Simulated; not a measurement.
**Lu_Ga (0) in a 54-atom cell of GaN (F-43m)**

One charge state (0) of a substitutional impurity in GaN (F-43m), run in a cell of 54 host atoms with 1 Ga taken out and 1 Lu put in.

Program: an electronic-structure code. Level of theory: plane-wave PAW DFT, r2SCAN; relaxation and single points of a defect supercell. Results are calculated unless marked as measured.

### 1. Starting point

The cell holds 54 atoms: 26 Ga, 27 N and 1 Lu. Cell: a = 9.542 Å, b = 9.542 Å, c = 9.542 Å, α = 60.0°, β = 60.0°, γ = 60.0°. It derives from GaN (space group F-43m). Nearest the centre at fractional (0.333, 0.667, 0.667): Lu35 at 0.00 Å, N30 at 1.95 Å, N18 at 1.95 Å, N34 at 1.95 Å, N36 at 1.95 Å, Ga33 at 3.18 Å, Ga17 at 3.18 Å, Ga29 at 3.18 Å.

Structure file:

```xyz
54
Lattice="0.0000 6.7473 6.7473 6.7473 0.0000 6.7473 6.7473 6.7473 0.0000" Properties=species:S:1:pos:R:3 pbc="T T T"
Ga    0.0000    0.0000    0.0000
N     1.1245    1.1245    1.1245
Ga    2.2491    2.2491    0.0000
N     3.3736    3.3736    1.1245
Ga    4.4982    4.4982    0.0000
N     5.6227    5.6227    1.1245
Ga    2.2491    0.0000    2.2491
N     3.3736    1.1245    3.3736
Ga    4.4982    2.2491    2.2491
N     5.6227    3.3736    3.3736
Ga    6.7473    4.4982    2.2491
N     7.8718    5.6227    3.3736
Ga    4.4982    0.0000    4.4982
N     5.6227    1.1245    5.6227
Ga    6.7473    2.2491    4.4982
N     7.8718    3.3736    5.6227
Ga    8.9964    4.4982    4.4982
N    10.1209    5.6227    5.6227
Ga    0.0000    2.2491    2.2491
N     1.1245    3.3736    3.3736
Ga    2.2491    4.4982    2.2491
N     3.3736    5.6227    3.3736
Ga    4.4982    6.7473    2.2491
N     5.6227    7.8718    3.3736
Ga    2.2491    2.2491    4.4982
N     3.3736    3.3736    5.6227
Ga    4.4982    4.4982    4.4982
N     5.6227    5.6227    5.6227
Ga    6.7473    6.7473    4.4982
N     7.8718    7.8718    5.6227
Ga    4.4982    2.2491    6.7473
N     5.6227    3.3736    7.8718
Ga    6.7473    4.4982    6.7473
N     7.8718    5.6227    7.8718
Lu    8.9964    6.7473    6.7473
N    10.1209    7.8718    7.8718
Ga    0.0000    4.4982    4.4982
N     1.1245    5.6227    5.6227
Ga    2.2491    6.7473    4.4982
N     3.3736    7.8718    5.6227
Ga    4.4982    8.9964    4.4982
N     5.6227   10.1209    5.6227
Ga    2.2491    4.4982    6.7473
N     3.3736    5.6227    7.8718
Ga    4.4982    6.7473    6.7473
N     5.6227    7.8718    7.8718
Ga    6.7473    8.9964    6.7473
N     7.8718   10.1209    7.8718
Ga    4.4982    4.4982    8.9964
N     5.6227    5.6227   10.1209
Ga    6.7473    6.7473    8.9964
N     7.8718    7.8718   10.1209
Ga    8.9964    8.9964    8.9964
N    10.1209   10.1209   10.1209
```

Screening for the image-charge correction: ε∞ = 6.00, ε0 = 10.56, computed on the host (DFPT, PBEsol, on the r2SCAN cell), and a cell off the functional's own equilibrium shifts the ionic part.

The cell's shortest repeat is 9.5 Å.

### 2. Geometry, r2SCAN

Random displacements of about 0.05 Å break the site symmetry at the start, so that the relaxation can reach a distorted minimum if there is one. Forces are taken on a 2×2×2 shifted mesh.

The input, q0.relax/input.yaml:

```yaml
crystal:
  lattice:
    - [0.0, 6.74729083, 6.74729083]
    - [6.74729083, 0.0, 6.74729083]
    - [6.74729083, 6.74729083, 0.0]
  atoms:
    - { symbol: Ga, position: [0.0, 0.0, 0.0] }
    - { symbol: "N", position: [0.08333333, 0.08333333, 0.08333333] }
    - { symbol: Ga, position: [0.0, 0.0, 0.33333333] }
    - { symbol: "N", position: [0.08333333, 0.08333333, 0.41666667] }
    - { symbol: Ga, position: [0.0, 0.0, 0.66666667] }
    - { symbol: "N", position: [0.08333333, 0.08333333, 0.75] }
    - { symbol: Ga, position: [0.0, 0.33333333, 0.0] }
    - { symbol: "N", position: [0.08333333, 0.41666667, 0.08333333] }
    - { symbol: Ga, position: [0.0, 0.33333333, 0.33333333] }
    - { symbol: "N", position: [0.08333333, 0.41666667, 0.41666667] }
    - { symbol: Ga, position: [0.0, 0.33333333, 0.66666667] }
    - { symbol: "N", position: [0.08333333, 0.41666667, 0.75] }
    - { symbol: Ga, position: [0.0, 0.66666667, 0.0] }
    - { symbol: "N", position: [0.08333333, 0.75, 0.08333333] }
    - { symbol: Ga, position: [0.0, 0.66666667, 0.33333333] }
    - { symbol: "N", position: [0.08333333, 0.75, 0.41666667] }
    - { symbol: Ga, position: [0.0, 0.66666667, 0.66666667] }
    - { symbol: "N", position: [0.08333333, 0.75, 0.75] }
    - { symbol: Ga, position: [0.33333333, 0.0, 0.0] }
    - { symbol: "N", position: [0.41666667, 0.08333333, 0.08333333] }
    - { symbol: Ga, position: [0.33333333, 0.0, 0.33333333] }
    - { symbol: "N", position: [0.41666667, 0.08333333, 0.41666667] }
    - { symbol: Ga, position: [0.33333333, 0.0, 0.66666667] }
    - { symbol: "N", position: [0.41666667, 0.08333333, 0.75] }
    - { symbol: Ga, position: [0.33333333, 0.33333333, 0.0] }
    - { symbol: "N", position: [0.41666667, 0.41666667, 0.08333333] }
    - { symbol: Ga, position: [0.33333333, 0.33333333, 0.33333333] }
    - { symbol: "N", position: [0.41666667, 0.41666667, 0.41666667] }
    - { symbol: Ga, position: [0.33333333, 0.33333333, 0.66666667] }
    - { symbol: "N", position: [0.41666667, 0.41666667, 0.75] }
    - { symbol: Ga, position: [0.33333333, 0.66666667, 0.0] }
    - { symbol: "N", position: [0.41666667, 0.75, 0.08333333] }
    - { symbol: Ga, position: [0.33333333, 0.66666667, 0.33333333] }
    - { symbol: "N", position: [0.41666667, 0.75, 0.41666667] }
    - { symbol: Lu, position: [0.33333333, 0.66666667, 0.66666667] }
    - { symbol: "N", position: [0.41666667, 0.75, 0.75] }
    - { symbol: Ga, position: [0.66666667, 0.0, 0.0] }
    - { symbol: "N", position: [0.75, 0.08333333, 0.08333333] }
    - { symbol: Ga, position: [0.66666667, 0.0, 0.33333333] }
    - { symbol: "N", position: [0.75, 0.08333333, 0.41666667] }
    - { symbol: Ga, position: [0.66666667, 0.0, 0.66666667] }
    - { symbol: "N", position: [0.75, 0.08333333, 0.75] }
    - { symbol: Ga, position: [0.66666667, 0.33333333, 0.0] }
    - { symbol: "N", position: [0.75, 0.41666667, 0.08333333] }
    - { symbol: Ga, position: [0.66666667, 0.33333333, 0.33333333] }
    - { symbol: "N", position: [0.75, 0.41666667, 0.41666667] }
    - { symbol: Ga, position: [0.66666667, 0.33333333, 0.66666667] }
    - { symbol: "N", position: [0.75, 0.41666667, 0.75] }
    - { symbol: Ga, position: [0.66666667, 0.66666667, 0.0] }
    - { symbol: "N", position: [0.75, 0.75, 0.08333333] }
    - { symbol: Ga, position: [0.66666667, 0.66666667, 0.33333333] }
    - { symbol: "N", position: [0.75, 0.75, 0.41666667] }
    - { symbol: Ga, position: [0.66666667, 0.66666667, 0.66666667] }
    - { symbol: "N", position: [0.75, 0.75, 0.75] }
  host:
    repeats: [3, 3, 3]
    atoms:
      - { symbol: Ga, position: [0.0, 0.0, 0.0] }
      - { symbol: "N", position: [0.25, 0.25, 0.25] }
basis:
  ecutwfc: 500
  xc_grid: 2
hamiltonian:
  xc: r2scan
  pseudopotentials: { kind: paw, paw: { folder: soft_1 } }
kpoints:
  mp_grid: { grid: [2, 2, 2], shift: [0.5, 0.5, 0.5] }
scf:
  occupations: { method: fixed }
  max_iter: 100
output:
  forces: true
  charged_corrections:
    epsilon: 6.0
    static_epsilon: 10.56
    defect_position: [0.333333, 0.666667, 0.666667]
relax:
  f_tol: 0.02
  max_steps: 80
  random_displacement: { amplitude: 0.05, seed: 29 }
checkpoint:
  write: "../q0.relax.run"
  compress: false
  write_wavefunctions: true
  write_every: 100000
```

Run with:

```sh
$ dft run input.yaml --threads 8 --pin off --max-ram 15073MiB --backend cpu --events-out ev --progress --plain --runs-dir out
```

Numbers of over 12 decimals in the logs are rounded to 6 here.

Log:

```text
[... repeated set-up lines and file paths are left out, and long positions are rounded to six places ...]
Engine: dft, x86_64-unknown-linux-gnu
Pseudopotentials: kind: paw
Pseudopotential: Ga, paw, valence charge 13, recommended cutoff 500 eV (meta_gga), soft_1/Ga.paw
Pseudopotential: N, paw, valence charge 5, recommended cutoff 500 eV (meta_gga), soft_1/N.paw
Pseudopotential: Lu, paw, valence charge 25, recommended cutoff 500 eV (meta_gga), soft_1/Lu.paw
Functional definition: r2SCAN
  parameter k0 = 0.174
  parameter k1 = 0.065
  parameter a1 = 4.9479
  exchange = r2scan_x(k0 = k0, k1 = k1, a1 = a1)
  correlation = r2scan_c
Crystal: 54 atoms, lattice volume = 614.353 Å³
Basis set: ecut = 500 eV, 15593 PW (Γ), exchange–correlation on 144×144×144 points (8 copies of the dense FFT grid, shifted against one another)
Bands: 303, of which v1, the nominal top of the filled ones, is band 249 counted from 1 (248 counted from 0)
Symmetry: 1 space group operations
k-points: 4 of 8 (time reversal used)
Non-local potential: Ga, projectors of the file, l = 0: 2, l = 1: 2, l = 2: 3, l = 3: 1
Non-local potential: N, projectors of the file, l = 0: 2, l = 1: 2, l = 2: 1
Non-local potential: Lu, projectors of the file, l = 0: 3, l = 1: 2, l = 2: 2, l = 3: 3
PAW form: soft (Blöchl's): semilocal exchange-correlation on the pseudo side does not see the compensation charge
PAW frozen core: Ga, regenerated for the run's functional (the file was generated under x = pbe(κ = 0.804, μ = 0.219515), c = pbe(β = 0.066725))
PAW frozen core: N, regenerated for the run's functional (the file was generated under x = pbe(κ = 0.804, μ = 0.219515), c = pbe(β = 0.066725))
PAW frozen core: Lu, regenerated for the run's functional (the file was generated under x = pbe(κ = 0.804, μ = 0.219515), c = pbe(β = 0.066725))
PAW one-centre angular grid: Ga, 590 points (default); XC on 160 Gauss nodes
PAW one-centre angular grid: N, 302 points (default); XC on 160 Gauss nodes
PAW one-centre angular grid: Lu, 974 points (default); XC on 160 Gauss nodes
Initial density: superposition of atomic densities (chi_scale 0.1, normalization cell, long waves kept (reshape's long-wave potential 0.22 eV rms))
Initial wavefunctions: pseudopotential atomic-orbital guess
Functional: x = r2scan, c = r2scan; τ floored in thin density (d = 2e-4 eV/Å³)
SCF iter   1: F=—  HF=-123734.527579 eV  |F-HF|=—  |Δ(HF+E_count)|=         —  Δρ=1.18e-1  dr2=8.81e1  dr2_τ=8.53e0  ethr=3.10e-3  ⟨swp⟩=5.0  Hψ=4240  notcnv=0  defer=188
preconditioner: auto → Resta (q_TF=auto, 2.634 Å⁻¹)  ε∞=4.6  [insulator: Δε(μ)=2.964 eV  Ē_g=17.564 eV  n_scr=180 (ndim 8)  ℏωp=33.4 eV  f_vac=0.000  ε∞_Penn≈4.6]
SCF iter   2: F=—  HF=-123715.260792 eV  |F-HF|=—  |Δ(HF+E_count)|=    1.93e1  Δρ=5.29e-2  dr2=1.41e1  dr2_τ=9.69e-1  ethr=3.10e-3  ⟨swp⟩=4.0  Hψ=2903  notcnv=0  defer=195
SCF iter   3: F=—  HF=-123715.905966 eV  |F-HF|=—  |Δ(HF+E_count)|=   6.45e-1  Δρ=2.26e-2  dr2=2.90e0  dr2_τ=1.62e-1  ethr=2.83e-3  ⟨swp⟩=4.0  Hψ=3045  notcnv=0  defer=199
SCF iter   4: F=—  HF=-123714.589732 eV  |F-HF|=—  |Δ(HF+E_count)|=    1.32e0  Δρ=1.30e-2  dr2=7.22e-1  dr2_τ=6.84e-2  ethr=5.83e-4  ⟨swp⟩=5.0  Hψ=3540  notcnv=0  defer=202
SCF iter   5: F=—  HF=-123714.523776 eV  |F-HF|=—  |Δ(HF+E_count)|=   6.60e-2  Δρ=4.30e-3  dr2=1.00e-1  dr2_τ=5.89e-3  ethr=1.45e-4  ⟨swp⟩=3.0  Hψ=2433  notcnv=0  defer=207
SCF iter   6: F=—  HF=-123714.551805 eV  |F-HF|=—  |Δ(HF+E_count)|=   2.80e-2  Δρ=2.51e-3  dr2=3.17e-2  dr2_τ=2.23e-3  ethr=2.01e-5  ⟨swp⟩=4.0  Hψ=2123  notcnv=0  defer=208
SCF iter   7: F=—  HF=-123714.548011 eV  |F-HF|=—  |Δ(HF+E_count)|=   3.79e-3  Δρ=6.70e-4  dr2=2.43e-3  dr2_τ=1.22e-4  ethr=6.36e-6  ⟨swp⟩=3.0  Hψ=2340  notcnv=0  defer=208
SCF iter   8: F=—  HF=-123714.547437 eV  |F-HF|=—  |Δ(HF+E_count)|=   5.74e-4  Δρ=4.10e-4  dr2=6.86e-4  dr2_τ=9.41e-6  ethr=4.87e-7  ⟨swp⟩=3.0  Hψ=2915  notcnv=0  defer=208
SCF iter   9: F=—  HF=-123714.547274 eV  |F-HF|=—  |Δ(HF+E_count)|=   1.63e-4  Δρ=2.13e-4  dr2=2.12e-4  dr2_τ=4.70e-6  ethr=1.38e-7  ⟨swp⟩=2.0  Hψ=2009  notcnv=0  defer=208
SCF iter  10: F=—  HF=-123714.547207 eV  |F-HF|=—  |Δ(HF+E_count)|=   6.67e-5  Δρ=7.75e-5  dr2=3.27e-5  dr2_τ=5.65e-6  ethr=4.25e-8  ⟨swp⟩=3.0  Hψ=3009  notcnv=0  defer=208
SCF iter  11: F=-123714.547200 eV  HF=-123714.547200 eV  |F-HF|=3.28e-7  |Δ(HF+E_count)|=   7.35e-6  Δρ=1.53e-5  dr2=1.04e-6  dr2_τ=8.80e-8  ethr=2.01e-9  ⟨swp⟩=6.0  Hψ=4616  notcnv=0
SCF 1 converged in 11 iterations: F = -123714.547200 eV  dr2 = 1.04e-6
  greatest PAW one-centre occupation: 0.998 electrons in one spin orbital (limit 2), on the Lu atom at site 34 (counted from 0), in its partial waves of l = 0
relax step   1: F+E_penalty+E_count = -123714.54720002 eV  Δ(F+E_penalty+E_count) = +0.000e0 eV  max|allowed force component| = 3.833e0 eV/Å  Δτ_max = 0.0000 Å  (11 SCF iters, dr2 threshold 1.00e-5 eV, accepted)
[... the SCF cycles and remarks between the steps are left out from here to the last step ...]
relax step   2: F+E_penalty+E_count = -123716.81002379 eV  Δ(F+E_penalty+E_count) = -2.263e0 eV  max|allowed force component| = 1.000e0 eV/Å  Δτ_max = 0.1533 Å  (7 SCF iters, dr2 threshold 1.00e-4 eV, accepted)
relax step   3: F+E_penalty+E_count = -123717.27648919 eV  Δ(F+E_penalty+E_count) = -4.665e-1 eV  max|allowed force component| = 1.998e-2 eV/Å  Δτ_max = 0.0430 Å  (7 SCF iters, dr2 threshold 6.25e-5 eV, accepted)
relax step   4: F+E_penalty+E_count = -123717.27649078 eV  Δ(F+E_penalty+E_count) = -1.586e-6 eV  max|allowed force component| = 2.001e-2 eV/Å  Δτ_max = 0.0000 Å  (4 SCF iters, accepted)
SCF iter   1: F=—  HF=-123717.276644 eV  |F-HF|=—  |Δ(HF+E_count)|=         —  Δρ=3.00e-4  dr2=2.17e-4  dr2_τ=5.58e-4  ethr=5.42e-7  ⟨swp⟩=4.2  Hψ=2749  notcnv=0  defer=208
SCF iter   2: F=—  HF=-123717.276830 eV  |F-HF|=—  |Δ(HF+E_count)|=   1.86e-4  Δρ=1.54e-4  dr2=5.09e-5  dr2_τ=1.62e-6  ethr=4.35e-8  ⟨swp⟩=2.0  Hψ=2322  notcnv=0  defer=208
SCF iter   3: F=—  HF=-123717.276739 eV  |F-HF|=—  |Δ(HF+E_count)|=   9.09e-5  Δρ=3.16e-5  dr2=5.53e-6  dr2_τ=7.48e-7  ethr=1.02e-8  ⟨swp⟩=2.0  Hψ=2015  notcnv=0  defer=207
SCF iter   4: F=—  HF=-123717.276740 eV  |F-HF|=—  |Δ(HF+E_count)|=   7.56e-7  Δρ=1.42e-5  dr2=1.07e-6  dr2_τ=1.51e-7  ethr=1.11e-9  ⟨swp⟩=3.0  Hψ=2533  notcnv=0  defer=208
SCF iter   5: F=—  HF=-123717.276740 eV  |F-HF|=—  |Δ(HF+E_count)|=   9.50e-8  Δρ=8.00e-6  dr2=3.40e-7  dr2_τ=2.13e-8  ethr=2.14e-10  ⟨swp⟩=3.0  Hψ=2531  notcnv=0  defer=207
SCF iter   6: F=-123717.276740 eV  HF=-123717.276740 eV  |F-HF|=1.19e-8  |Δ(HF+E_count)|=   1.94e-7  Δρ=3.05e-6  dr2=6.36e-8  dr2_τ=2.33e-9  ethr=2.01e-11  ⟨swp⟩=3.2  Hψ=5753  notcnv=0
SCF 5 converged in 6 iterations: F = -123717.276740 eV  dr2 = 6.36e-8
relax step   5: F+E_penalty+E_count = -123717.27674002 eV  Δ(F+E_penalty+E_count) = -2.492e-4 eV  max|allowed force component| = 1.422e-3 eV/Å  Δτ_max = 0.0018 Å  (6 SCF iters, accepted)
NSCF: frozen V_eff on 4 k-points
the band table was solved once a step of the walk had ended and its energy, with any forces and stress, was formed, with the checks that follow a solve (4714 applications of the Hamiltonian). They found nothing against the state; [...]
iter 1 solved again at ethr=1.28e-11 eV; its pass at ethr=3.10e-3 eV (dr2=6.35e-8 eV) is discarded
SCF iter   1: F=—  HF=-123717.276740 eV  |F-HF|=—  |Δ(HF+E_count)|=         —  Δρ=3.06e-6  dr2=6.36e-8  dr2_τ=2.33e-9  ethr=1.28e-11  ⟨swp⟩=2.0  Hψ=3388  notcnv=0
SCF iter   2: F=-123717.276740 eV  HF=-123717.276740 eV  |F-HF|=4.10e-9  |Δ(HF+E_count)|=   3.00e-9  Δρ=1.89e-6  dr2=2.73e-8  dr2_τ=5.86e-10  ethr=1.28e-11  ⟨swp⟩=4.8  Hψ=4233  notcnv=0
SCF 6 converged in 2 iterations: F = -123717.276740 eV  dr2 = 2.73e-8
NSCF: frozen V_eff on 4 k-points
the band table was solved once a step of the walk had ended and its energy, with any forces and stress, was formed, with the checks that follow a solve (3860 applications of the Hamiltonian). They found nothing against the state; [...]
SCF converged after 2 iterations
Free energy (F): -123717.276740 eV
Harris-Foulkes:  -123717.276740 eV  (|F-HF|=4.10e-9)
Internal energy: -123717.276740 eV  (E = F + TS)
E sigma→0 (E₀):  -123717.276740 eV
Fermi energy:    9.697053 eV
--- Per-component energies (eV) ---
  E_band       = -256.845917
  E_kinetic    = 6824.526145
  E_local      = -43735.042125  (includes V_loc(G=0)·N_el)
  E_nonlocal   = -670.510010
  E_hartree    = 26309.653964
  E_xc         = -3285.641766
  E_vxc        = -4022.791368  (∫ρ·V_xc dr)
  E_paw        = -63236.165946  (= ΣΔE_a)
  E_vpaw       = -11492.518978  (= ΣTr[D̂ρ^β])
  E_aug_tail   = 0.000465  (compensation charges beyond the density's cutoff)
  E_vtau       = 220.184979  (kinetic-family band-sum trace: ∫τ·v_τ [+ j·A + Jᵃ·Aᵃ] dr)
  E_ewald      = -45906.992625
  E_core_change = -17.104844  (= ΣΔE_core)
  E_smearing   = -0.000000  (= −TS)
  E_closure    = 0.000000  (closes the sum)
  Σ components = -123717.276740   (vs F -123717.276740, Δ=0.00e0)
--- Forces (eV/Å), atoms counted from 1 ---
  atom   1  Ga    -0.00002427    -0.00002784    -0.00005075
  atom   2  N      0.00006001     0.00003493     0.00008395
  [... 14 atoms left out ...]
  atom  17  Ga     0.00029346    -0.00027737    -0.00054468
  atom  18  N     -0.00008471    -0.00016103    -0.00024059
  [... 6 atoms left out ...]
  atom  25  Ga     0.00005549     0.00062476    -0.00051561
  [... 3 atoms left out ...]
  atom  29  Ga    -0.00056988    -0.00006966    -0.00031281
  atom  30  N      0.00045725     0.00023118     0.00030639
  [... 2 atoms left out ...]
  atom  33  Ga    -0.00071441    -0.00024025     0.00030815
  atom  34  N     -0.00011953    -0.00048992     0.00070109
  atom  35  Lu    -0.00141643    -0.00044597    -0.00097787
  atom  36  N      0.00122984     0.00100359     0.00102132
  [... 10 atoms left out ...]
  atom  47  Ga    -0.00065935     0.00083695     0.00041141
  [... 7 atoms left out ...]
  max |Σ_I F_I| component: 4.60e-3 eV/Å
--- Band table (eV) ---
  k-point 0: bands = ["-45.1329", "-15.5094", "-15.5094", "-15.5093", [... 295 left out ...] "19.1011", "19.1011", "19.1480", "19.4508"]
  k-point 1: bands = ["-45.1329", "-15.5094", "-15.5094", "-15.5092", [... 295 left out ...] "18.8571", "18.8839", "18.9689", "19.5293"]
  [... further k-points left out ...]
--- Relaxed structure (5 steps of the walk, 5 accepted, 0 SCFs on fresh bases) ---
  F+E_penalty+E_count = -123717.27674002 eV   max|allowed force component| = 1.422e-3 eV/Å
  atoms:
    - { symbol: Ga, position: [-0.000196, 0.000350, -0.000477] }
    - { symbol: N, position: [0.083287, 0.083659, 0.082829] }
    [... 14 atoms left out ...]
    - { symbol: Ga, position: [-0.004117, 0.667570, 0.666735] }
    - { symbol: N, position: [0.061899, 0.757461, 0.756626] }
    [... 6 atoms left out ...]
    - { symbol: Ga, position: [0.333621, 0.329829, 0.002405] }
    [... 3 atoms left out ...]
    - { symbol: Ga, position: [0.333618, 0.329823, 0.666737] }
    - { symbol: N, position: [0.423498, 0.395855, 0.756618] }
    [... 2 atoms left out ...]
    - { symbol: Ga, position: [0.333617, 0.667566, 0.329001] }
    - { symbol: N, position: [0.423501, 0.757448, 0.395032] }
    - { symbol: Lu, position: [0.333084, 0.667047, 0.666216] }
    - { symbol: N, position: [0.423500, 0.757433, 0.756612] }
    [... 10 atoms left out ...]
    - { symbol: Ga, position: [0.669281, 0.329837, 0.666735] }
    [... 7 atoms left out ...]
```

The job ended after 86 s (8 threads of INTEL XEON PLATINUM 8581C at 2.10GHz (Emerald Rapids), shared host; peak memory 5.6 GiB).

Relaxation path:

```tsv
step	energy less that of the first step (eV)	largest force component (eV/Å)
1	0.0000	3.8334
2	-2.2628	1.0003
3	-2.7293	0.0200
4	-2.7293	0.0200
5	-2.7295	0.0014
```

The atoms that moved most (Å, from the sites as typed, ahead of the random displacement, the mean shift of all atoms taken out):

```tsv
atom	dx	dy	dz	length
N18	0.095	-0.095	-0.095	0.165
N30	-0.095	0.095	-0.095	0.165
N34	-0.095	-0.095	0.095	0.165
N36	0.095	0.095	0.095	0.165
Ga29	-0.023	0.007	-0.023	0.033
Ga5	0.023	-0.023	-0.007	0.033
Ga17	0.007	-0.023	-0.023	0.033
Ga21	-0.007	-0.023	0.023	0.033
```

The largest force component ends at 0.0014 eV/Å, within the tolerance of 0.02 eV/Å. The energy fell by 2.73 eV, counted from the randomly displaced start.

Neighbours of Lu35 at the end:

```tsv
atom	distance (Å)
N34	2.113
N18	2.113
N30	2.113
N36	2.113
Ga17	3.213
Ga33	3.213
Ga13	3.213
Ga29	3.213
Ga23	3.213
Ga5	3.213
Ga25	3.213
Ga47	3.213
Ga21	3.213
Ga51	3.213
Ga31	3.213
Ga53	3.213
```

(Continued in part 2 of 2.)

[Logs are printed without paths, hosts, clocks, repeated set-up lines and the standing remarks that a program may print on its own settings, such as how far it seeks lower states.]

[Hosts, paths, dates, database ids (printed as entryN), source tags and the programs' standing remarks are cut or masked in the printed files.]

[A defect's name tells the site on which it was built; relaxed atoms can leave that site.]

[For some hosts the program warned that the k-mesh of the response run may be too coarse for force constants and the static dielectric constant; such warnings are not shown here.]
